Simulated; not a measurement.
# Charge state +1 of V_O in Al2O3 (R-3c)

How does the lattice of Al2O3 (R-3c) respond to V_O at charge +1, and which states lie at the filling edge? The model is a cell of 90 host atoms with 1 O taken out.

Program: an electronic-structure code. Level of theory: plane-wave PAW DFT, PBEsol; relaxation and single points of a defect supercell at fixed charge in a uniform background. Results are calculated unless marked as measured.

### Step 1. Starting point

The cell holds 89 atoms: 36 Al and 53 O. Cell: a = 8.268 Å, b = 8.268 Å, c = 13.013 Å, α = 90.0°, β = 90.0°, γ = 120.0°. It derives from Al2O3 (space group R-3c). Nearest the centre at fractional (0.537, 0.435, 0.417): Al27 at 1.86 Å, Al35 at 1.86 Å, Al14 at 1.97 Å, Al5 at 1.97 Å, O63 at 2.53 Å, O38 at 2.53 Å, O50 at 2.62 Å, O49 at 2.62 Å. The cell carries charge +1.

Known beforehand: the electronic dielectric constant, (3.29, 3.29, 3.26), and the static one, (9.66, 9.66, 11.75), from a response run on this crystal (DFPT, PBEsol) at that run's own cell.

The cell's shortest repeat is 8.3 Å.

Spin is on, and the cell's moment is fixed at 1 μB.

### Step 2. Relaxation, PBEsol

Random displacements of about 0.05 Å break the site symmetry at the start, so that the relaxation can reach a distorted minimum if there is one. Forces are taken at one point at (¼, ¼, ¼). The cell holds 1 electron fewer than the neutral one, with a uniform background that keeps it neutral on the whole. The electron count is odd, so at least one spin is unpaired; this run locks the moment at 1 μB.

File qp1_M1.relax/input.yaml:

```yaml
crystal:
  lattice:
    - [7.15995799, 4.13380367, 0.0]
    - [-7.15995799, 4.13380367, 0.0]
    - [0.0, 0.0, 13.01286761]
  atoms:
    - { symbol: Al, position: [0.0, 0.0, 0.6479532] }
    - { symbol: Al, position: [0.0, 0.33333333, 0.98128653] }
    - { symbol: Al, position: [0.0, 0.66666667, 0.31461986] }
    - { symbol: Al, position: [0.33333333, 0.0, 0.98128653] }
    - { symbol: Al, position: [0.33333333, 0.33333333, 0.31461986] }
    - { symbol: Al, position: [0.33333333, 0.66666667, 0.6479532] }
    - { symbol: Al, position: [0.66666667, 0.0, 0.31461986] }
    - { symbol: Al, position: [0.66666667, 0.33333333, 0.6479532] }
    - { symbol: Al, position: [0.66666667, 0.66666667, 0.98128653] }
    - { symbol: Al, position: [0.0, 0.0, 0.8520468] }
    - { symbol: Al, position: [0.0, 0.33333333, 0.18538014] }
    - { symbol: Al, position: [0.0, 0.66666667, 0.51871347] }
    - { symbol: Al, position: [0.33333333, 0.0, 0.18538014] }
    - { symbol: Al, position: [0.33333333, 0.33333333, 0.51871347] }
    - { symbol: Al, position: [0.33333333, 0.66666667, 0.8520468] }
    - { symbol: Al, position: [0.66666667, 0.0, 0.51871347] }
    - { symbol: Al, position: [0.66666667, 0.33333333, 0.8520468] }
    - { symbol: Al, position: [0.66666667, 0.66666667, 0.18538014] }
    - { symbol: Al, position: [0.0, 0.0, 0.1479532] }
    - { symbol: Al, position: [0.0, 0.33333333, 0.48128653] }
    - { symbol: Al, position: [0.0, 0.66666667, 0.81461986] }
    - { symbol: Al, position: [0.33333333, 0.0, 0.48128653] }
    - { symbol: Al, position: [0.33333333, 0.33333333, 0.81461986] }
    - { symbol: Al, position: [0.33333333, 0.66666667, 0.1479532] }
    - { symbol: Al, position: [0.66666667, 0.0, 0.81461986] }
    - { symbol: Al, position: [0.66666667, 0.33333333, 0.1479532] }
    - { symbol: Al, position: [0.66666667, 0.66666667, 0.48128653] }
    - { symbol: Al, position: [0.0, 0.0, 0.3520468] }
    - { symbol: Al, position: [0.0, 0.33333333, 0.68538014] }
    - { symbol: Al, position: [0.0, 0.66666667, 0.01871347] }
    - { symbol: Al, position: [0.33333333, 0.0, 0.68538014] }
    - { symbol: Al, position: [0.33333333, 0.33333333, 0.01871347] }
    - { symbol: Al, position: [0.33333333, 0.66666667, 0.3520468] }
    - { symbol: Al, position: [0.66666667, 0.0, 0.01871347] }
    - { symbol: Al, position: [0.66666667, 0.33333333, 0.3520468] }
    - { symbol: Al, position: [0.66666667, 0.66666667, 0.68538014] }
    - { symbol: O, position: [0.23138944, 0.1019439, 0.08333333] }
    - { symbol: O, position: [0.23138944, 0.43527723, 0.41666667] }
    - { symbol: O, position: [0.23138944, 0.76861056, 0.75] }
    - { symbol: O, position: [0.56472277, 0.1019439, 0.41666667] }
    - { symbol: O, position: [0.56472277, 0.43527723, 0.75] }
    - { symbol: O, position: [0.56472277, 0.76861056, 0.08333333] }
    - { symbol: O, position: [0.8980561, 0.1019439, 0.75] }
    - { symbol: O, position: [0.8980561, 0.43527723, 0.08333333] }
    - { symbol: O, position: [0.8980561, 0.76861056, 0.41666667] }
    - { symbol: O, position: [0.12944554, 0.23138944, 0.91666667] }
    - { symbol: O, position: [0.12944554, 0.56472277, 0.25] }
    - { symbol: O, position: [0.12944554, 0.8980561, 0.58333333] }
    - { symbol: O, position: [0.46277887, 0.23138944, 0.25] }
    - { symbol: O, position: [0.46277887, 0.56472277, 0.58333333] }
    - { symbol: O, position: [0.46277887, 0.8980561, 0.91666667] }
    - { symbol: O, position: [0.7961122, 0.23138944, 0.58333333] }
    - { symbol: O, position: [0.7961122, 0.56472277, 0.91666667] }
    - { symbol: O, position: [0.7961122, 0.8980561, 0.25] }
    - { symbol: O, position: [0.2038878, 0.1019439, 0.75] }
    - { symbol: O, position: [0.2038878, 0.43527723, 0.08333333] }
    - { symbol: O, position: [0.2038878, 0.76861056, 0.41666667] }
    - { symbol: O, position: [0.53722113, 0.1019439, 0.08333333] }
    - { symbol: O, position: [0.53722113, 0.76861056, 0.75] }
    - { symbol: O, position: [0.87055446, 0.1019439, 0.41666667] }
    - { symbol: O, position: [0.87055446, 0.43527723, 0.75] }
    - { symbol: O, position: [0.87055446, 0.76861056, 0.08333333] }
    - { symbol: O, position: [0.23138944, 0.12944554, 0.41666667] }
    - { symbol: O, position: [0.23138944, 0.46277887, 0.75] }
    - { symbol: O, position: [0.23138944, 0.7961122, 0.08333333] }
    - { symbol: O, position: [0.56472277, 0.12944554, 0.75] }
    - { symbol: O, position: [0.56472277, 0.46277887, 0.08333333] }
    - { symbol: O, position: [0.56472277, 0.7961122, 0.41666667] }
    - { symbol: O, position: [0.8980561, 0.12944554, 0.08333333] }
    - { symbol: O, position: [0.8980561, 0.46277887, 0.41666667] }
    - { symbol: O, position: [0.8980561, 0.7961122, 0.75] }
    - { symbol: O, position: [0.1019439, 0.2038878, 0.25] }
    - { symbol: O, position: [0.1019439, 0.53722113, 0.58333333] }
    - { symbol: O, position: [0.1019439, 0.87055446, 0.91666667] }
    - { symbol: O, position: [0.43527723, 0.2038878, 0.58333333] }
    - { symbol: O, position: [0.43527723, 0.53722113, 0.91666667] }
    - { symbol: O, position: [0.43527723, 0.87055446, 0.25] }
    - { symbol: O, position: [0.76861056, 0.2038878, 0.91666667] }
    - { symbol: O, position: [0.76861056, 0.53722113, 0.25] }
    - { symbol: O, position: [0.76861056, 0.87055446, 0.58333333] }
    - { symbol: O, position: [0.1019439, 0.23138944, 0.58333333] }
    - { symbol: O, position: [0.1019439, 0.56472277, 0.91666667] }
    - { symbol: O, position: [0.1019439, 0.8980561, 0.25] }
    - { symbol: O, position: [0.43527723, 0.23138944, 0.91666667] }
    - { symbol: O, position: [0.43527723, 0.56472277, 0.25] }
    - { symbol: O, position: [0.43527723, 0.8980561, 0.58333333] }
    - { symbol: O, position: [0.76861056, 0.23138944, 0.25] }
    - { symbol: O, position: [0.76861056, 0.56472277, 0.58333333] }
    - { symbol: O, position: [0.76861056, 0.8980561, 0.91666667] }
  host:
    repeats: [1, 1, 1]
    atoms:
      - { symbol: Al, position: [0.0, 0.0, 0.6479532] }
      - { symbol: Al, position: [0.0, 0.33333333, 0.98128653] }
      # ... 88 more atoms of the perfect host
total_charge: 1
basis:
  ecutwfc: 420
  xc_grid: 2
hamiltonian:
  xc: pbesol
  pseudopotentials: { kind: paw, paw: { folder: soft_1 }, xc_functional: pbe }
kpoints:
  mp_grid: { grid: [1, 1, 1], shift: [0.25, 0.25, 0.25] }
magnetization:
  spin_polarized: true
  initial_magnetization: 1
  spin_locking: { lock_magnetization: hard }
scf:
  occupations: { method: fixed }
  max_iter: 80
output:
  forces: true
  charged_corrections:
    epsilon: [3.29, 3.29, 3.26]
    static_epsilon: [9.66, 9.66, 11.75]
    defect_position: [0.537221, 0.435277, 0.416667]
relax:
  f_tol: 0.02
  max_steps: 80
  random_displacement: { amplitude: 0.05, seed: 6622 }
checkpoint:
  write: "../qp1_M1.relax.run"
  compress: false
  write_wavefunctions: true
  write_every: 100000
```

Run with:

```sh
> dft run input.yaml --threads 4 --pin off --max-ram 7536MiB --backend cpu --events-out ev --progress --plain --runs-dir out
```

Numbers of over 12 decimals in the logs are rounded to 6 here.

Output:

```text
[... repeated set-up lines and file paths are left out, and long positions are rounded to six places ...]
Engine: dft, aarch64-unknown-linux-gnu
Pseudopotentials: kind: paw
Pseudopotential: Al, paw, valence charge 3, recommended cutoff 420 eV (normal), soft_1/Al.paw
Pseudopotential: O, paw, valence charge 6, recommended cutoff 420 eV (normal), soft_1/O.paw
Functional definition: PBEsol
  exchange = pbesol_x
  correlation = pbesol_c
Crystal: 89 atoms, lattice volume = 770.306 Å³
Basis set: ecut = 420 eV, 15025 PW (Γ), exchange–correlation on 120×120×180 points (8 copies of the dense FFT grid, shifted against one another)
Bands: 302, of which v1, the nominal top of the filled ones, is band 213 counted from 1 (212 counted from 0)
Symmetry: 1 space group operations
k-points: 1
Non-local potential: Al, projectors of the file, l = 0: 2, l = 1: 2, l = 2: 1
Non-local potential: O, projectors of the file, l = 0: 2, l = 1: 2, l = 2: 1
PAW form: soft (Blöchl's): semilocal exchange-correlation on the pseudo side does not see the compensation charge
PAW frozen core: Al, regenerated for the run's functional, and the local potential with it (the file was generated under x = pbe(κ = 0.804, μ = 0.219515), c = pbe(β = 0.066725))
PAW frozen core: O, regenerated for the run's functional, and the local potential with it (the file was generated under x = pbe(κ = 0.804, μ = 0.219515), c = pbe(β = 0.066725))
PAW one-centre angular grid: Al, 110 points (default); XC on 64 Gauss nodes
PAW one-centre angular grid: O, 110 points (default); XC on 64 Gauss nodes
Initial density: superposition of atomic densities (chi_scale 0.1, normalization cell, long waves kept (reshape's long-wave potential 0.35 eV rms))
Starting moments: Σ|m| = 1 μB on 89 of 89 sites
Initial wavefunctions: pseudopotential atomic-orbital guess
Functional: x = pbesol(κ = 0.804, μ = 0.123457), c = pbesol(β = 0.046)
SCF iter   1: F=—  HF=-48783.917931 eV  |F-HF|=—  |Δ(HF+E_count)|=         —  Δρ=6.11e-2 (↑6.02e-2 ↓6.11e-2)  dr2=1.09e2  dr2_m=9.28e-2  M=1.000 μB ∫|m|=1.024 μB  β_m=0.30  ethr=3.10e-3  ⟨swp⟩=5.0  Hψ=1808  notcnv=0  defer=174
preconditioner: auto → Resta (q_TF=auto, 2.471 Å⁻¹)  ε∞=3.3  [insulator: Δε(μ)=2.955 eV  Ē_g=18.218 eV  n_scr=196 (ndim 8)  ℏωp=27.6 eV  f_vac=0.000  ε∞_Penn≈3.3]
spin=Collinear: Resta preconditioning applied to the charge; magnetization (m = ρ↑ − ρ↓) channel mixes plain (no charge-response kernel on spin).
SCF iter   2: F=—  HF=-48760.326606 eV  |F-HF|=—  |Δ(HF+E_count)|=    2.36e1  Δρ=2.90e-2 (↑2.85e-2 ↓2.90e-2)  dr2=2.61e1  dr2_m=4.63e-2  M=1.000 μB ∫|m|=1.019 μB  β_m=0.43  ethr=3.10e-3  ⟨swp⟩=2.0  Hψ=1030  notcnv=0  defer=172
SCF iter   3: F=—  HF=-48753.427516 eV  |F-HF|=—  |Δ(HF+E_count)|=    6.90e0  Δρ=1.26e-2 (↑1.25e-2 ↓1.26e-2)  dr2=2.42e0  dr2_m=7.80e-3  M=1.000 μB ∫|m|=1.049 μB  β_m=0.70  ethr=3.10e-3  ⟨swp⟩=2.0  Hψ=895  notcnv=0  defer=173
SCF iter   4: F=—  HF=-48752.957059 eV  |F-HF|=—  |Δ(HF+E_count)|=   4.70e-1  Δρ=1.02e-3 (↑1.02e-3 ↓9.61e-4)  dr2=2.15e-2  dr2_m=7.73e-5  M=1.000 μB ∫|m|=1.046 μB  β_m=0.74  ethr=5.69e-4  ⟨swp⟩=2.0  Hψ=625  notcnv=0  defer=175
SCF iter   5: F=—  HF=-48752.961672 eV  |F-HF|=—  |Δ(HF+E_count)|=   4.61e-3  Δρ=4.63e-4 (↑4.56e-4 ↓4.63e-4)  dr2=4.40e-3  dr2_m=1.35e-5  M=1.000 μB ∫|m|=1.038 μB  β_m=0.72  ethr=5.07e-6  ⟨swp⟩=2.5  Hψ=1073  notcnv=0  defer=175
SCF iter   6: F=—  HF=-48752.962887 eV  |F-HF|=—  |Δ(HF+E_count)|=   1.22e-3  Δρ=1.91e-4 (↑1.91e-4 ↓1.83e-4)  dr2=8.16e-4  dr2_m=3.33e-6  M=1.000 μB ∫|m|=1.036 μB  β_m=0.76  ethr=1.04e-6  ⟨swp⟩=2.0  Hψ=1029  notcnv=0  defer=175
SCF iter   7: F=—  HF=-48752.963106 eV  |F-HF|=—  |Δ(HF+E_count)|=   2.19e-4  Δρ=5.16e-5 (↑5.16e-5 ↓5.06e-5)  dr2=7.07e-5  dr2_m=2.40e-7  M=1.000 μB ∫|m|=1.035 μB  β_m=0.82  ethr=1.92e-7  ⟨swp⟩=2.0  Hψ=855  notcnv=0  defer=175
SCF iter   8: F=—  HF=-48752.963145 eV  |F-HF|=—  |Δ(HF+E_count)|=   3.84e-5  Δρ=3.28e-5 (↑3.12e-5 ↓3.28e-5)  dr2=2.33e-5  dr2_m=1.91e-8  M=1.000 μB ∫|m|=1.035 μB  β_m=0.70  ethr=2.35e-9  ⟨swp⟩=4.0  Hψ=1708  notcnv=0
SCF iter   9: F=-48752.963142 eV  HF=-48752.963142 eV  |F-HF|=1.94e-7  |Δ(HF+E_count)|=   2.79e-6  Δρ=4.96e-6 (↑4.96e-6 ↓4.71e-6)  dr2=4.82e-7  dr2_m=2.75e-9  M=1.000 μB ∫|m|=1.035 μB  ethr=2.35e-9  ⟨swp⟩=3.0  Hψ=1458  notcnv=0
SCF 1 converged in 9 iterations: F = -48752.963142 eV  dr2 = 4.82e-7
  greatest PAW one-centre occupation: 0.859 electrons in one spin orbital (limit 2), on the O atom at site 48 (counted from 0), in its partial waves of l = 0
relax step   1: F+E_penalty+E_count = -48752.96314219 eV  Δ(F+E_penalty+E_count) = +0.000e0 eV  max|allowed force component| = 2.876e0 eV/Å  Δτ_max = 0.0000 Å  (9 SCF iters, dr2 threshold 1.00e-5 eV, accepted)
[... the SCF cycles and remarks between the steps are left out from here to the last step ...]
relax step   2: F+E_penalty+E_count = -48755.18581886 eV  Δ(F+E_penalty+E_count) = -2.223e0 eV  max|allowed force component| = 1.245e0 eV/Å  Δτ_max = 0.1173 Å  (5 SCF iters, dr2 threshold 1.00e-4 eV, accepted)
relax step   3: F+E_penalty+E_count = -48756.22626294 eV  Δ(F+E_penalty+E_count) = -1.040e0 eV  max|allowed force component| = 1.087e-1 eV/Å  Δτ_max = 0.0683 Å  (6 SCF iters, dr2 threshold 9.68e-5 eV, accepted)
relax step   4: F+E_penalty+E_count = -48756.23170546 eV  Δ(F+E_penalty+E_count) = -5.443e-3 eV  max|allowed force component| = 2.571e-2 eV/Å  Δτ_max = 0.0119 Å  (5 SCF iters, dr2 threshold 7.38e-7 eV, accepted)
SCF iter   1: F=—  HF=-48756.231259 eV  |F-HF|=—  |Δ(HF+E_count)|=         —  Δρ=6.30e-5 (↑6.30e-5 ↓6.29e-5)  dr2=2.11e-4  dr2_m=3.89e-7  M=1.000 μB ∫|m|=1.031 μB  β_m=0.30  ethr=5.63e-7  ⟨swp⟩=4.5  Hψ=1135  notcnv=0  defer=175
SCF iter   2: F=—  HF=-48756.231226 eV  |F-HF|=—  |Δ(HF+E_count)|=   3.31e-5  Δρ=4.40e-5 (↑4.40e-5 ↓4.38e-5)  dr2=1.03e-4  dr2_m=2.17e-7  M=1.000 μB ∫|m|=1.031 μB  β_m=0.64  ethr=4.96e-8  ⟨swp⟩=1.0  Hψ=620  notcnv=0  defer=170
SCF iter   3: F=—  HF=-48756.231183 eV  |F-HF|=—  |Δ(HF+E_count)|=   4.31e-5  Δρ=9.35e-6 (↑9.21e-6 ↓9.35e-6)  dr2=2.54e-6  dr2_m=5.44e-9  M=1.000 μB ∫|m|=1.031 μB  β_m=0.66  ethr=2.43e-8  ⟨swp⟩=2.0  Hψ=753  notcnv=0  defer=170
SCF iter   4: F=—  HF=-48756.231907 eV  |F-HF|=—  |Δ(HF+E_count)|=   7.24e-4  Δρ=4.12e-6 (↑4.12e-6 ↓4.04e-6)  dr2=4.22e-7  dr2_m=7.94e-10  M=1.000 μB ∫|m|=1.031 μB  β_m=0.73  ethr=5.98e-10  ⟨swp⟩=2.0  Hψ=781  notcnv=0  defer=170
SCF iter   5: F=-48756.231907 eV  HF=-48756.231907 eV  |F-HF|=4.92e-9  |Δ(HF+E_count)|=   8.80e-8  Δρ=9.19e-7 (↑9.03e-7 ↓9.19e-7)  dr2=1.56e-8  dr2_m=1.68e-10  M=1.000 μB ∫|m|=1.031 μB  ethr=2.35e-11  ⟨swp⟩=4.0  Hψ=1491  notcnv=0
SCF 5 converged in 5 iterations: F = -48756.231907 eV  dr2 = 1.56e-8
relax step   5: F+E_penalty+E_count = -48756.23190652 eV  Δ(F+E_penalty+E_count) = -2.011e-4 eV  max|allowed force component| = 6.780e-3 eV/Å  Δτ_max = 0.0017 Å  (5 SCF iters, accepted)
NSCF: frozen V_eff on 1 k-points
the band table was solved once a step of the walk had ended and its energy, with any forces and stress, was formed, with the checks that follow a solve (3148 applications of the Hamiltonian). They found nothing against the state; [...]
SCF converged after 5 iterations
Magnetization: 1.0000 μB (213.0000 up, 212.0000 down)
Absolute magnetization: 1.0331 μB (∫|ρ↑−ρ↓|, with the PAW one-centre terms)
Spin contamination: 0.0019 ħ² per cell (⟨S²⟩ above its minimum at these occupations)
Per-site moments (μB) at R_I (Å): [(-1.4434805904689455e-5, 0.767370), (3.5129301976029084e-5, 0.765398), (-8.734292690840725e-5, 0.765456), [... 86 left out ...]
Free energy (F): -48756.231907 eV
Harris-Foulkes:  -48756.231907 eV  (|F-HF|=4.92e-9)
Internal energy: -48756.231907 eV  (E = F + TS)
E sigma→0 (E₀):  -48756.231907 eV
Fermi energy:    9.889788 (↑ 9.889788, ↓ 7.297744) eV
--- Per-component energies (eV) ---
  E_band       = 453.338940
  E_kinetic    = 10033.508048
  E_local      = -17773.832599  (includes V_loc(G=0)·N_el)
  E_nonlocal   = 3124.072924
  E_hartree    = 6754.911937
  E_xc         = -5182.135574
  E_vxc        = -5984.622399  (∫ρ·V_xc dr)
  E_paw        = -24790.130778  (= ΣΔE_a)
  E_vpaw       = -2455.654386  (= ΣTr[D̂ρ^β])
  E_aug_tail   = 0.041910  (compensation charges beyond the density's cutoff)
  E_ewald      = -20925.227039
  E_core_change = 2.559266  (= ΣΔE_core)
  E_smearing   = -0.000000  (= −TS)
  E_closure    = 0.000000  (closes the sum)
  E_deformation_potential = 18.430377  (in the stress; not in F)
  Σ components = -48756.231907   (vs F -48756.231907, Δ=0.00e0)
--- Forces (eV/Å), atoms counted from 1 ---
  atom   1  Al     0.00297691    -0.00146145    -0.00238187
  atom   2  Al     0.00189851     0.00011231     0.00212477
  [... 2 atoms left out ...]
  atom   5  Al    -0.00009275    -0.00067173     0.00320367
  [... 8 atoms left out ...]
  atom  14  Al    -0.00235486    -0.00223223    -0.00441417
  [... 12 atoms left out ...]
  atom  27  Al     0.00275552    -0.00033004    -0.00400180
  [... 7 atoms left out ...]
  atom  35  Al    -0.00175245     0.00328199     0.00222154
  [... 2 atoms left out ...]
  atom  38  O      0.00189945    -0.00562133     0.00273299
  [... 10 atoms left out ...]
  atom  49  O     -0.00215344    -0.00202814    -0.00070524
  atom  50  O     -0.00678028     0.00278132     0.00640118
  [... 12 atoms left out ...]
  atom  63  O     -0.00588360    -0.00174640    -0.00105992
  [... 11 atoms left out ...]
  atom  75  O      0.00154135    -0.00588907     0.00121132
  [... 12 atoms left out ...]
  atom  88  O      0.00135366     0.00598710     0.00063987
  [... 1 atom left out ...]
  max |Σ_I F_I| component: 4.13e-5 eV/Å
--- Charged-cell corrections in eV (Makov–Payne, q = +1.000 e, ε = [9.660, 9.660, 11.750]) ---
  F (periodic)     = -48756.231907  (uncorrected; the corrections below are reported, never added to it)
  E_corr1          = +0.203317  (monopole, q²α_M/2ε̄L, of the cell on which ε is isotropic)
  F Makov-Payne    = -48756.028590  (F + E_corr1; no measured alignment; for a localised charge, not one spread in a band: unchecked)
  no potential alignment in this run, which stands beside a crystal: run the host's input off dft write-host-input, and read the two finished runs by dft place-levels (neither reads a slab, a wire or a sheet, whose cell leaves a vacuum)
--- Band table (eV) ---
  k-point 0 ↑: bands = ["-11.4078", "-11.1708", "-11.0745", "-11.0374", [... 294 left out ...] "20.5231", "20.5489", "20.5886", "20.6120"]
  k-point 0 ↓: bands = ["-11.3988", "-11.1651", "-11.0673", "-11.0242", [... 294 left out ...] "20.5436", "20.5709", "20.6008", "20.6294"]
--- Relaxed structure (5 steps of the walk, 5 accepted, 0 SCFs on fresh bases) ---
  F+E_penalty+E_count = -48756.23190652 eV   max|allowed force component| = 6.780e-3 eV/Å
  atoms:
    - { symbol: Al, position: [-0.000610, -0.000696, 0.650070] }
    - { symbol: Al, position: [-0.000738, 0.332640, 0.980376] }
    [... 2 atoms left out ...]
    - { symbol: Al, position: [0.323340, 0.327276, 0.309506] }
    [... 8 atoms left out ...]
    - { symbol: Al, position: [0.323516, 0.329501, 0.524020] }
    [... 12 atoms left out ...]
    - { symbol: Al, position: [0.674415, 0.678515, 0.486315] }
    [... 7 atoms left out ...]
    - { symbol: Al, position: [0.674309, 0.328854, 0.347155] }
    [... 2 atoms left out ...]
    - { symbol: O, position: [0.238894, 0.435328, 0.417329] }
    [... 10 atoms left out ...]
    - { symbol: O, position: [0.463934, 0.233458, 0.252140] }
    - { symbol: O, position: [0.463914, 0.564050, 0.581647] }
    [... 12 atoms left out ...]
    - { symbol: O, position: [0.238855, 0.137329, 0.416215] }
    [... 11 atoms left out ...]
    - { symbol: O, position: [0.437587, 0.208620, 0.580593] }
    [... 12 atoms left out ...]
    - { symbol: O, position: [0.768112, 0.565069, 0.581351] }
    [... 1 atom left out ...]
```

Elapsed: 1.8 min, on 4 threads of Arm Neoverse V1, shared host; peak memory 2.6 GiB.

The steps of the relaxation:

```
step  energy less that of the first step (eV)  largest force component (eV/Å)
   1                                   0.0000                          2.8763
   2                                  -2.2227                          1.2446
   3                                  -3.2631                          0.1087
   4                                  -3.2686                          0.0257
   5                                  -3.2688                          0.0068
```

The atoms that moved most (Å, from the sites as typed, ahead of the random displacement):

```
atom      dx      dy      dz  length
Al35   0.087   0.013  -0.065   0.109
Al27  -0.030   0.081   0.064   0.107
 Al5  -0.028  -0.067  -0.068   0.099
Al14  -0.043  -0.057   0.068   0.098
 O63  -0.003   0.063  -0.007   0.063
 O38   0.053   0.031   0.007   0.062
 O75  -0.018   0.029  -0.037   0.050
 O85   0.035  -0.001   0.035   0.050
```

The largest force component ends at 0.0068 eV/Å, within the tolerance of 0.02 eV/Å. The energy fell by 3.27 eV, counted from the randomly displaced start.

The atoms nearest to the centre after the run:

```
atom  distance (Å)
Al27         1.968
Al35         1.968
 Al5         2.071
Al14         2.072
 O63         2.465
 O38         2.467
 O49         2.593
 O50         2.599
```

(Continued in part 2 of 2.)

[Logs are printed without paths, hosts, clocks, repeated set-up lines and the standing remarks that a program may print on its own settings, such as how far it seeks lower states.]

[Hosts, paths, dates, database ids (printed as entryN), source tags and the programs' standing remarks are cut or masked in the printed files.]

[A defect's name tells the site on which it was built; relaxed atoms can leave that site.]

[For some hosts the program warned that the k-mesh of the response run may be too coarse for force constants and the static dielectric constant; such warnings are not shown here.]
